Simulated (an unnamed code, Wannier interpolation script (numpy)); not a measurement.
# GaSb: cost and accuracy of the Hall conductivities, part 2 of 2

Aim: repeat the whole chain for GaSb with tighter settings, and see what each step buys.

unnamed code; PBE, plane waves, spinors with spin–orbit coupling; Wannier interpolation.

So far. Step 8 (Self-consistent run, the unnamed code): The run, held to time reversal, converged; its Fermi energy lies at 7.93 eV on this program's zero. Step 8 (Self-consistent run, the unnamed code): Against the run before, the free energy moves by -12 meV an atom.

The database entry behind the starting cell differs from later determinations by our own check (about 0.4 % long), so it need not match the best structure at ambient conditions.

## Step 9: Overlaps and projections

Level of this step: PBE plane-wave DFT on spinors with spin-orbit coupling, PAW potentials; Wannier functions (unnamed code).

The Wannier step is made anew for this run.

Trial orbitals: Ga 4s, Ga 4p, Sb 5s and Sb 5p (16 spinor functions). The windows are counted from the Fermi energy of the run before: outer to 13.6 eV above it, frozen to 2.3 eV.

input.yaml

```yaml
crystal:
  lattice:
    - [0.0, 3.059, 3.059]
    - [3.059, 0.0, 3.059]
    - [3.059, 3.059, 0.0]
  atoms:
    - { symbol: Ga, position: [0.0, 0.0, 0.0] }
    - { symbol: Sb, position: [0.25, 0.25, 0.25] }
kpoints:
  mp_grid: { grid: [8, 8, 8] }
scf:
  occupations: { method: fermi_dirac, width: 0.05 }
  n_extra_bands: 10
  max_iter: 120
hamiltonian:
  xc: pbe
magnetization:
  noncollinear: true
  spin_orbit: true
checkpoint:
  read: ck
output:
  wannier:
    kmesh: [5, 5, 5]
    projections:
      - { species: Ga, l: s, shell: 4 }
      - { species: Ga, l: p, shell: 4 }
      - { species: Sb, l: s, shell: 5 }
      - { species: Sb, l: p, shell: 5 }
    seedname: w
    disentanglement: { window: [-3.91, 21.52], frozen_window: [-3.91, 10.22] }
```

The run is started by

```sh
$ dft run input.yaml --threads 4 --pin off --max-ram 9216MiB --backend cpu --events-out ev --progress --plain --runs-dir out
```

Numbers of over 12 decimals in the logs are rounded to 6 here.

The log of the run:

```text
[...]
Crystal: 2 atoms, lattice volume = 57.249 Å³
Basis set: ecut = 420 eV, 1139 PW (Γ)
Bands: 38, of which v1, the nominal top of the filled ones, is band 28 counted from 1 (27 counted from 0)
Symmetry: 24 space group operations + 24 with time reversal
[...]
k-points: 29 of 512 (time reversal used)
Projection manifold: j_resolved (fully-relativistic pseudo-atomic orbitals)
[...]
k-point 0: bands = [... 24 lower, 7.7497, 7.7497, 7.9348, 7.9348, 7.9348, 7.9348, 10.3538, 10.3538, ... 6 higher]
  k-point 1: bands = [... 24 lower, 7.2199, 7.2199, 7.6689, 7.6694, 8.7551, 8.7551, 10.7582, 10.7582, ... 6 higher]
  k-point 2: bands = [... 24 lower, 6.7819, 6.7819, 7.2078, 7.2080, 8.5247, 8.5247, 11.2720, 11.2720, ... 6 higher]
  k-point 28: bands = [... 24 lower, 4.1651, 4.4922, 4.6008, 4.6173, 11.1733, 11.5602, 12.0349, 12.0808, ... 6 higher]
[key lines of the parts left out:]
SCF converged after 3 iterations
Magnetization: |M| = 0.0000 μB,  M = (+0.0000, +0.0000, +0.0000) μB
Free energy (F): -10270.307930 eV
Fermi energy:    7.930940 eV
```

Wall time 8.9 s (4 threads of AMD EPYC 9R14 (Zen 4), shared host); peak memory 0.88 GiB.

The run wrote the overlaps, projections and energies for the next step.

## Step 10: Berry-phase sums

The script again builds its own model from the overlaps and sums it.

berry.in

```
seed = w
model = projections
fermi_energy = 7.93097
temperature = 100
threads = 4
electrons = 8
meshes = 30 30 30  60 60 60  90 90 90
reduce_mesh = true
outer_window = -3.91 20.00
frozen_window = -3.91 10.47
subspace_iterations = 15
spread_steps = 150
start = atomic
broadening = 0.1
plane = -0.5 -0.5 -0.0  1 0 0  0 1 0
plane_points = 61
node_window = 0.2
node_mesh = 14
bands_file = bands.tsv
path = 0 0 0  -0.5 -0.5 0  -0.375 -0.375 0.25  -0.375 0 0.375  0 0 0  -0 -0 0.5
check_window = 1.5
```

The run is started by

```sh
$ python berry.py berry.in
```

The log of the run:

```text
Wannier interpolation of Berry-phase quantities

 bands 50, functions 16, k-points 125 (5 5 5), neighbours 8
 states in the outer window: 22 to 28; frozen: 8 to 12
 subspace: Omega_I = 28.4929 A^2 after 15 iterations; least singular value of the projections 3.18e-01; spread descent 18 steps; share on the trial orbitals 0.9822
 total spread 41.6377 A^2
   n      centre (A)                     spread (A^2)
   1    0.0000    0.0000    0.0000     1.7535
   2    0.0000    0.0000    0.0000     1.7535
   3    0.0000    0.0000    0.0000     3.0179
   4    0.0000    0.0000    0.0000     3.0179
   5    0.0000    0.0000    0.0000     3.0179
   6    0.0000    0.0000    0.0000     3.0179
[...]
sums are averaged over 48 operations of the point group (24 with time reversal)
 Fermi level of the model for 8 electrons at 100 K: 7.9540 eV (+23 meV from the typed one)

 bands on the path within 1.5 eV of the Fermi level: miss against the run's own, r.m.s. 25.0 meV, largest 133 meV (522 levels)
 model ready after 2 s

 anomalous Hall conductivity at the Fermi level (S/cm)
   mesh            T = 0: yz          zx          xy    |  T: yz          zx          xy       seconds   points summed
   30   30   30          0.0         0.0         0.0  |         0.0         0.0         0.0       2.4     27000
   60   60   60          0.0         0.0         0.0  |         0.0         0.0         0.0       0.9      9000
   90   90   90          0.0         0.0         0.0  |         0.0         0.0         0.0       2.3     24375
 mesh 30 30 30: spin Hall z:xy x:yz y:zx       0.0       0.0       0.0; orbital   -1059.4   -1059.4   -1059.4; Nernst   0.000   0.000   0.000
 mesh 60 60 60: spin Hall z:xy x:yz y:zx       1.1       1.1       1.1; orbital   -1056.6   -1056.6   -1056.6; Nernst   0.000   0.000   0.000
 mesh 90 90 90: spin Hall z:xy x:yz y:zx      -0.9      -0.9      -0.9; orbital   -1061.3   -1061.3   -1061.3; Nernst   0.000   0.000   0.000
 largest part removed by the averaging on the shifted mesh 30 30 30 (noise of model and mesh): ahc 1, shc 9, ohc 10

 at the Fermi level, T = 100 K: states below 8.000, density of states 0.001 /eV a cell
[...]
plasma energies xx yy zz (eV):    0.031    0.031    0.031
[...]
spin Hall conductivity ((hbar/e) S/cm); rows current, columns field
   x         0.0        0.0        0.0
             0.0        0.0       -0.9
             0.0        0.9        0.0
   y         0.0        0.0        0.9
             0.0        0.0        0.0
            -0.9        0.0        0.0
   z         0.0       -0.9        0.0
             0.9        0.0        0.0
             0.0        0.0        0.0
 orbital (atom-centred) Hall conductivity ((hbar/e) S/cm); rows current, columns field
   x         0.0        0.0        0.0
             0.0        0.0    -1061.3
             0.0     1061.3        0.0
   y         0.0        0.0     1061.3
             0.0        0.0        0.0
         -1061.3        0.0        0.0
   z         0.0    -1061.3        0.0
          1061.3        0.0        0.0
             0.0        0.0        0.0
[...]
curvature map on 61 x 61 points: largest |Omega| x y z (A^2)       43.8       43.8        0.0

 touching points of neighbouring bands within 0.2 eV: 3 found (0 s; the search isn't exhaustive)
    k (fractional)              lower band  E-EF (eV)  Chern number
   0.0097   0.0097   0.0097        9       0.037 line or unresolved
   0.0182   0.0000   0.0182        7      -0.044 line or unresolved
   0.0000   0.0000   0.0000        8      -0.019 line or unresolved

 done after 9 s
```

It took 9.2 s on 4 threads; peak memory 0.24 GiB.

Counting electrons on the dense mesh moves the Fermi energy by +23 meV from the typed one; the mesh and smearing of the self-consistent run and the miss of the model all enter. All sums of the script use the moved value.

The model follows the run's bands within 1.5 eV of the Fermi energy to 25 meV r.m.s. and 133 meV at worst, inside the 50 and 400 meV that were set as limits.

On the meshes from coarse to fine the spin Hall component z:xy at 100 K reads 0, 1 and -1 (hbar/e) S/cm. The value is small, and the last step changes it by about 2.

## Step 11: Results

| Item | Value |
| --- | --- |
| comparison | none obtained |

**Reading.** Fewer than two runs gave values that stand (420 eV, SCF 5×5×5, Wannier 3×3×3: the model missed its limits and 420 eV, SCF 6×6×6, Wannier 4×4×4: the model missed its limits), so the series gives no comparison. In doubt for 420 eV, SCF 8×8×8, Wannier 5×5×5: the spin Hall value (its sign changes between the meshes; on the coarsest mesh the averaging over the point group removed a part that isn't small against it).

[Logs and program files are shortened in this print: banners, set-up blocks, solver, clock and traceback lines can be left out without a mark of their own.]

[Logs are printed without paths, hosts, clocks, repeated set-up lines and the standing remarks that a program may print on its own settings, such as how far it seeks lower states.]

[Hosts, paths, dates, database ids (printed as entryN), source tags and the programs' standing remarks are cut or masked in the printed files.]

[Where a cell is said to come from a database of computed structures, the database is the Materials Project.]

[Lattice constants of own cells that a recipe calls measured were typed without a cited source.]
